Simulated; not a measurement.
**FeSi (Fersilicite): which magnetic order is lowest**

Does FeSi (Fersilicite) prefer parallel or opposed moments?

Main program and level: unnamed code; PBEsol; plane-wave spin-polarised DFT, collinear, default PAW files, self-consistent single point.

The database entry behind the starting cell differs from later determinations by our own check (about 0.5 % short), so it need not match the best structure at ambient conditions.

### 1. Starting point

Symmetry: P2_13, No. 198, cubic system. The conventional cell has a = 4.467 Å, b = 4.467 Å, c = 4.467 Å, α = 90.00°, β = 90.00°, γ = 90.00°. Nearest to Fe lie 7 Si at 2.24 to 2.51 Å. Nearest to Si lie 7 Fe at 2.24 to 2.51 Å. Farther neighbours are not listed.

### 2. Run 1 (ferro ++++)

A self-consistent run from these starting moments shows which magnetic state they lead to.

All moments start parallel, the simplest order.

Contents of input.yaml:

```yaml
crystal:
  lattice:
    - [4.467, 0.0, 0.0]
    - [0.0, 4.467, 0.0]
    - [0.0, 0.0, 4.467]
  atoms:
    - { symbol: Fe, position: [0.134, 0.134, 0.134], spin: 2.8 }
    - { symbol: Fe, position: [0.366, 0.866, 0.634], spin: 2.8 }
    - { symbol: Fe, position: [0.634, 0.366, 0.866], spin: 2.8 }
    - { symbol: Fe, position: [0.866, 0.634, 0.366], spin: 2.8 }
    - { symbol: Si, position: [0.8445, 0.8445, 0.8445] }
    - { symbol: Si, position: [0.6555, 0.1555, 0.3445] }
    - { symbol: Si, position: [0.3445, 0.6555, 0.1555] }
    - { symbol: Si, position: [0.1555, 0.3445, 0.6555] }
magnetization:
  spin_polarized: true
kpoints:
  mp_grid: { grid: [8, 8, 8] }
hamiltonian:
  xc: pbesol
scf:
  occupations: { method: fermi_dirac, width: 0.05 }
  lower_state_search: "off"
checkpoint:
  write: ground.run
  compress: false
  write_wavefunctions: false
  write_every: 100000
```

The run is started by

```sh
dft run input.yaml --threads 4 --pin off --max-ram 15360MiB --backend cpu --events-out ev --progress --plain --runs-dir out
```

Numbers of over 12 decimals in the logs are rounded to 6 here.

The program printed:

```text
Engine: dft, aarch64-unknown-linux-gnu
Pseudopotentials: kind: paw
Pseudopotential: Fe, paw, valence charge 16, recommended cutoff 420 eV (normal), Fe.paw
Pseudopotential: Si, paw, valence charge 4, recommended cutoff 420 eV (normal), Si.paw
Functional definition: PBEsol
  exchange = pbesol_x
  correlation = pbesol_c
Crystal: 8 atoms, lattice volume = 89.135 Å³
Basis set: ecut = 420 eV, 1743 PW (Γ)
Bands: 55, of which v1, the nominal top of the filled ones, is band 40 counted from 1 (39 counted from 0)
Symmetry: 12 space group operations
Space group: P213 (ITA 198), of the structure as read, at distance tolerance 4.5e-5 Å
Magnetic group: BNS 198.9 (UNI 1511), of the structure as read, at distance tolerance 4.5e-5 Å
k-points: 45 of 512 (time reversal used)
Non-local potential: Fe, projectors of the file, l = 0: 3, l = 1: 2, l = 2: 3, l = 3: 1
Non-local potential: Si, projectors of the file, l = 0: 2, l = 1: 2, l = 2: 2
PAW form: soft (Blöchl's): semilocal exchange-correlation on the pseudo side does not see the compensation charge
PAW frozen core: Fe, regenerated for the run's functional, and the local potential with it (the file was generated under x = pbe(κ = 0.804, μ = 0.219515), c = pbe(β = 0.066725))
PAW frozen core: Si, regenerated for the run's functional, and the local potential with it (the file was generated under x = pbe(κ = 0.804, μ = 0.219515), c = pbe(β = 0.066725))
PAW one-centre angular grid: Fe, 590 points (default); XC on 64 Gauss nodes
PAW one-centre angular grid: Si, 110 points (default); XC on 64 Gauss nodes
Initial density: superposition of atomic densities (chi_scale 0.1, normalization cell)
Starting moments: Σ|m| = 11.2 μB on 4 of 8 sites
Initial wavefunctions: pseudopotential atomic-orbital guess
Functional: x = pbesol(κ = 0.804, μ = 0.123457), c = pbesol(β = 0.046)
SCF iter   1: F=—  HF=-20285.614077 eV  |F-HF|=—  |Δ(HF+E_count)|=         —  Δρ=9.53e-2 (↑9.53e-2 ↓9.36e-2)  dr2=3.09e0  dr2_m=6.79e0  M=5.232 μB ∫|m|=6.725 μB  β_m=0.30  ethr=3.10e-3  ⟨swp⟩=7.1  Hψ=19607  notcnv=0  defer=5
preconditioner: auto → Kerker (q_TF=auto, 2.680 Å⁻¹)  [metal: Δε(μ)=0.017 eV  Ē_g=8.034 eV  σ=0.050 eV  W_gap=0.08  n_scr=26 (ndim 8)  ℏωp=27.2 eV  f_vac=0.000  D(μ)=6.18/eV (n_scr^D=80)]
spin=Collinear: Kerker preconditioning applied to the charge; magnetization (m = ρ↑ − ρ↓) channel mixes plain (no charge-response kernel on spin).
SCF iter   2: F=—  HF=-20285.884806 eV  |F-HF|=—  |Δ(HF+E_count)|=   2.71e-1  Δρ=8.44e-2 (↑8.44e-2 ↓6.84e-2)  dr2=1.77e0  dr2_m=4.42e0  M=4.836 μB ∫|m|=6.341 μB  β_m=0.30  ethr=3.10e-3  ⟨swp⟩=2.0  Hψ=6508  notcnv=0  defer=466
SCF iter   3: F=—  HF=-20285.641810 eV  |F-HF|=—  |Δ(HF+E_count)|=   2.43e-1  Δρ=5.78e-2 (↑5.60e-2 ↓5.78e-2)  dr2=2.42e-1  dr2_m=2.61e0  M=4.615 μB ∫|m|=6.082 μB  β_m=0.30  ethr=2.21e-3  ⟨swp⟩=2.1  Hψ=7645  notcnv=0  defer=467
SCF iter   4: F=—  HF=-20285.839963 eV  |F-HF|=—  |Δ(HF+E_count)|=   1.98e-1  Δρ=4.66e-2 (↑4.45e-2 ↓4.66e-2)  dr2=1.08e-2  dr2_m=1.69e0  M=4.390 μB ∫|m|=5.807 μB  β_m=0.30  ethr=3.03e-4  ⟨swp⟩=2.1  Hψ=7633  notcnv=0  defer=472
SCF iter   5: F=—  HF=-20285.991243 eV  |F-HF|=—  |Δ(HF+E_count)|=   1.51e-1  Δρ=3.75e-2 (↑3.61e-2 ↓3.75e-2)  dr2=4.04e-3  dr2_m=1.11e0  M=4.234 μB ∫|m|=5.566 μB  β_m=0.30  ethr=1.35e-5  ⟨swp⟩=2.0  Hψ=9293  notcnv=0  defer=482
SCF iter   6: F=—  HF=-20286.092157 eV  |F-HF|=—  |Δ(HF+E_count)|=   1.01e-1  Δρ=2.93e-2 (↑2.91e-2 ↓2.93e-2)  dr2=4.67e-4  dr2_m=6.97e-1  M=4.150 μB ∫|m|=5.392 μB  β_m=0.30  ethr=5.05e-6  ⟨swp⟩=2.5  Hψ=8669  notcnv=0  defer=482
SCF iter   7: F=—  HF=-20286.153284 eV  |F-HF|=—  |Δ(HF+E_count)|=   6.11e-2  Δρ=2.34e-2 (↑2.34e-2 ↓2.32e-2)  dr2=1.06e-4  dr2_m=4.45e-1  M=4.080 μB ∫|m|=5.243 μB  β_m=0.30  ethr=5.84e-7  ⟨swp⟩=2.4  Hψ=8719  notcnv=0  defer=482
SCF iter   8: F=—  HF=-20286.191242 eV  |F-HF|=—  |Δ(HF+E_count)|=   3.80e-2  Δρ=1.89e-2 (↑1.89e-2 ↓1.88e-2)  dr2=1.18e-4  dr2_m=2.91e-1  M=4.018 μB ∫|m|=5.114 μB  β_m=0.30  ethr=1.33e-7  ⟨swp⟩=3.0  Hψ=9221  notcnv=0  defer=482
Mixer restart at iter 8: flushing history
spin-set hold released at iteration 8 (site moments contracting): the magnetisation degrees of freedom join the quasi-Newton model from the next iteration; the mixer history was flushed
SCF iter   9: F=—  HF=-20286.215586 eV  |F-HF|=—  |Δ(HF+E_count)|=   2.43e-2  Δρ=1.56e-2 (↑1.56e-2 ↓1.55e-2)  dr2=2.37e-4  dr2_m=1.98e-1  M=3.954 μB ∫|m|=4.995 μB  β_m=0.46  ethr=1.33e-7  ⟨swp⟩=2.8  Hψ=8627  notcnv=0  defer=480
[...]
SCF iter  21: F=—  HF=-20286.373145 eV  |F-HF|=—  |Δ(HF+E_count)|=   8.24e-5  Δρ=1.90e-4 (↑1.73e-4 ↓1.90e-4)  dr2=3.07e-5  dr2_m=2.77e-6  M=0.005 μB ∫|m|=0.008 μB  β_m=0.98  ethr=1.33e-7  ⟨swp⟩=2.9  Hψ=8728  notcnv=0  defer=485
SCF iter  22: F=—  HF=-20286.373137 eV  |F-HF|=—  |Δ(HF+E_count)|=   8.32e-6  Δρ=2.53e-4 (↑2.24e-4 ↓2.53e-4)  dr2=4.07e-5  dr2_m=4.54e-6  M=-0.007 μB ∫|m|=0.010 μB  β_m=0.99  ethr=3.83e-8  ⟨swp⟩=2.1  Hψ=5977  notcnv=0  defer=485
SCF iter  23: F=—  HF=-20286.373127 eV  |F-HF|=—  |Δ(HF+E_count)|=   9.77e-6  Δρ=1.44e-4 (↑1.24e-4 ↓1.44e-4)  dr2=1.67e-5  dr2_m=1.37e-7  M=0.000 μB ∫|m|=0.001 μB  β_m=0.99  ethr=3.83e-8  ⟨swp⟩=1.8  Hψ=5339  notcnv=0  defer=485
SCF iter  24: F=—  HF=-20286.373120 eV  |F-HF|=—  |Δ(HF+E_count)|=   7.06e-6  Δρ=5.57e-5 (↑5.57e-5 ↓4.68e-5)  dr2=6.31e-7  dr2_m=1.52e-6  M=-0.005 μB ∫|m|=0.007 μB  β_m=0.89  ethr=2.09e-8  ⟨swp⟩=2.2  Hψ=7164  notcnv=0  defer=485
SCF iter  25: F=—  HF=-20286.373121 eV  |F-HF|=—  |Δ(HF+E_count)|=   7.82e-7  Δρ=1.60e-5 (↑1.60e-5 ↓8.44e-6)  dr2=3.62e-7  dr2_m=2.37e-8  M=0.001 μB ∫|m|=0.001 μB  β_m=0.95  ethr=7.89e-10  ⟨swp⟩=2.5  Hψ=8150  notcnv=0  defer=485
iter 26 did not close the SCF: its close was put off for a magnetic moment that had not settled (scf_convergence_deferred on its scf_iter line)
SCF iter  26: F=-20286.373121 eV  HF=-20286.373121 eV  |F-HF|=2.15e-9  |Δ(HF+E_count)|=   1.59e-8  Δρ=2.74e-6 (↑2.47e-6 ↓2.74e-6)  dr2=4.63e-9  dr2_m=2.75e-9  M=-0.000 μB ∫|m|=0.000 μB  β_m=0.97  ethr=1.25e-10  ⟨swp⟩=1.0  Hψ=10530  notcnv=0
iter 27 did not close the SCF: its close was put off for a magnetic moment that had not settled (scf_convergence_deferred on its scf_iter line)
SCF iter  27: F=-20286.373121 eV  HF=-20286.373121 eV  |F-HF|=2.61e-9  |Δ(HF+E_count)|=   2.05e-9  Δρ=1.34e-6 (↑1.34e-6 ↓7.14e-7)  dr2=2.82e-9  dr2_m=1.58e-10  M=-0.000 μB ∫|m|=0.000 μB  β_m=0.99  ethr=5.79e-12  ⟨swp⟩=1.0  Hψ=13348  notcnv=0
SCF iter  28: F=-20286.373121 eV  HF=-20286.373121 eV  |F-HF|=2.40e-10  |Δ(HF+E_count)|=  1.75e-10  Δρ=3.65e-7 (↑3.65e-7 ↓2.20e-7)  dr2=2.38e-10  dr2_m=8.36e-12  M=-0.000 μB ∫|m|=0.000 μB  ethr=3.53e-12  ⟨swp⟩=1.0  Hψ=10308  notcnv=0
WARN: the starting moments were not kept: the SCF closed with an absolute magnetisation of 1.0e-5 μB, where they sum to 11.2 μB in size (4 sites). That is at most 0.1 of that sum. Measured as dr2_m measures the in/out step, that magnetisation stands 3.3e-11 eV from none, at or under the dr2_threshold of 1.0e-7 eV: it is no larger than a step whose dr2_m would equal this threshold. The system may hold no moment; this  [...]
SCF 1 converged in 28 iterations: F = -20286.373121 eV  dr2 = 2.38e-10
  greatest PAW one-centre occupation: 1.000 electrons in one spin orbital (limit 2), on the Fe atom at site 0 (counted from 0), in its partial waves of l = 1
SCF converged after 28 iterations
Magnetization: -0.0000 μB (40.0000 up, 40.0000 down)
Absolute magnetization: 0.0000 μB (∫|ρ↑−ρ↓|, with the PAW one-centre terms)
Spin contamination: 0.0000 ħ² per cell (⟨S²⟩ above its minimum at these occupations)
Per-site moments (μB) at R_I (Å): [(-2.044801032935289e-6, 0.923951), (-2.0448010332627066e-6, 0.923951), (-2.0448010331838846e-6, 0.923951), (-2.0448010330562868e-6, 0.923951), (1.8595591984966762e-7, 0.923951), (1.8595591950435007e-7, 0.923951), (1.859559196960296e-7, 0.923951), (1.8595591970569536e-7, 0.923951)]
Free energy (F): -20286.373121 eV
Harris-Foulkes:  -20286.373121 eV  (|F-HF|=2.40e-10)
Internal energy: -20286.327554 eV  (E = F + TS)
E sigma→0 (E₀):  -20286.350337 eV
Entropy (-TS):   -0.045567 eV (-5.696 meV/atom)
Fermi energy:    16.388714 eV
--- Per-component energies (eV) ---
  E_band       = -820.165595
  E_kinetic    = 1608.880903
  E_local      = -10571.675066  (includes V_loc(G=0)·N_el)
  E_nonlocal   = 958.906786
  E_hartree    = 4593.217725
  E_xc         = -703.973004
  E_vxc        = -815.311531  (∫ρ·V_xc dr)
  E_paw        = -7327.038326  (= ΣΔE_a)
  E_vpaw       = -1187.403416  (= ΣTr[D̂ρ^β])
  E_aug_tail   = 0.003376  (compensation charges beyond the density's cutoff)
  E_ewald      = -8845.492998
  E_core_change = 0.843049  (= ΣΔE_core)
  E_smearing   = -0.045567  (= −TS)
  E_closure    = -0.000000  (closes the sum)
  Σ components = -20286.373121   (vs F -20286.373121, Δ=0.00e0)
```

Elapsed: 36 s, on 4 threads of Arm Neoverse V1, shared host; peak memory 0.56 GiB.

The site moment vanishes on all atoms.

The run ends non-magnetic by the rule used here (no moment over 0.15 μB; the largest is 0.000).

### 3. Start 2: antiferro ++−−

Opposed moments come next; the k mesh has the same density, so that energies compare.

Edit input.yaml of step 2 so:

```diff
@@ -8,4 +8,4 @@
     - { symbol: Fe, position: [0.366, 0.866, 0.634], spin: 2.8 }
-    - { symbol: Fe, position: [0.634, 0.366, 0.866], spin: 2.8 }
-    - { symbol: Fe, position: [0.866, 0.634, 0.366], spin: 2.8 }
+    - { symbol: Fe, position: [0.634, 0.366, 0.866], spin: -2.8 }
+    - { symbol: Fe, position: [0.866, 0.634, 0.366], spin: -2.8 }
     - { symbol: Si, position: [0.8445, 0.8445, 0.8445] }
```

The program printed:

```text
[...]
Crystal: 8 atoms, lattice volume = 89.135 Å³
Basis set: ecut = 420 eV, 1743 PW (Γ)
Bands: 55, of which v1, the nominal top of the filled ones, is band 40 counted from 1 (39 counted from 0)
Symmetry: 2 space group operations
[...]
k-points: 170 of 512 (time reversal used)
[...]
Starting moments: Σ|m| = 11.2 μB on 4 of 8 sites
Starting magnetic order: altermagnet, d-wave, planar spin-momentum locking; spin-degenerate planes through Γ normal to [0 1 0], [1 0 0] of the run's lattice
[...]
SCF iter   1: F=—  HF=-20285.429949 eV  |F-HF|=—  |Δ(HF+E_count)|=         —  Δρ=9.29e-2 (↑9.29e-2 ↓9.29e-2)  dr2=2.97e0  dr2_m=6.45e0  M=-0.000 μB ∫|m|=6.600 μB  β_m=0.30  ethr=3.10e-3  ⟨swp⟩=5.9  Hψ=72799  notcnv=0  defer=114
[...]
SCF iter  28: F=-20286.373121 eV  HF=-20286.373121 eV  |F-HF|=2.69e-10  |Δ(HF+E_count)|=  2.91e-11  Δρ=5.82e-7 (↑2.74e-7 ↓5.82e-7)  dr2=3.10e-10  dr2_m=5.66e-11  M=0.000 μB ∫|m|=0.000 μB  ethr=1.00e-12  ⟨swp⟩=1.0  Hψ=43014  notcnv=0
[...]
SCF 1 converged in 28 iterations: F = -20286.373121 eV  dr2 = 3.10e-10
[...]
SCF converged after 28 iterations
Magnetization: 0.0000 μB (40.0000 up, 40.0000 down)
Absolute magnetization: 0.0000 μB (∫|ρ↑−ρ↓|, with the PAW one-centre terms)
[...]
Per-site moments (μB) at R_I (Å): [(3.777884081295432e-6, 0.923951), (3.777884081106668e-6, 0.923951), (1.268867437227222e-5, 0.923951), (1.2688674372233311e-5, 0.923951), (-7.574716639497943e-7, 0.923951), (-7.574716640055449e-7, 0.923951), (-5.865688829606342e-7, 0.923951), (-5.865688827108866e-7, 0.923951)]
Free energy (F): -20286.373121 eV
[...]
Internal energy: -20286.327554 eV  (E = F + TS)
E sigma→0 (E₀):  -20286.350337 eV
Entropy (-TS):   -0.045567 eV (-5.696 meV/atom)
Fermi energy:    16.388714 eV
[...]
```

The job ended after 2.1 min (4 threads; peak memory 1.3 GiB; 8.3 min of CPU time).

The site moment vanishes on all atoms.

The run ends non-magnetic by the rule used here (no moment over 0.15 μB; the largest is 0.000).

### 4. Summary of results

```yaml
lowest_state_found: non-magnetic
starts_that_kept_a_moment: 0 of 2
```

In words: None of the 2 starts keeps a moment, so these runs find no magnetism at this level; orders in larger cells may still exist. The runs' energies spread over under 0.001 meV an atom.

**Limits.** Only 1 distinct collinear end states were compared; further patterns, canted and longer-period orders are not in the ranking. The cell is a database entry; whether it is the phase that this substance takes at low temperature was not checked, so the results belong to this structure alone. The program's own search for lower states was off in the run that this rests on.

[Logs and program files are shortened in this print: banners, set-up blocks, solver, clock and traceback lines can be left out without a mark of their own.]

[Logs are printed without paths, hosts, clocks, repeated set-up lines and the standing remarks that a program may print on its own settings, such as how far it seeks lower states.]

[Hosts, paths, dates, database ids (printed as entryN), source tags and the programs' standing remarks are cut or masked in the printed files.]

[Where a cell is said to come from a database of computed structures, the database is the Materials Project.]
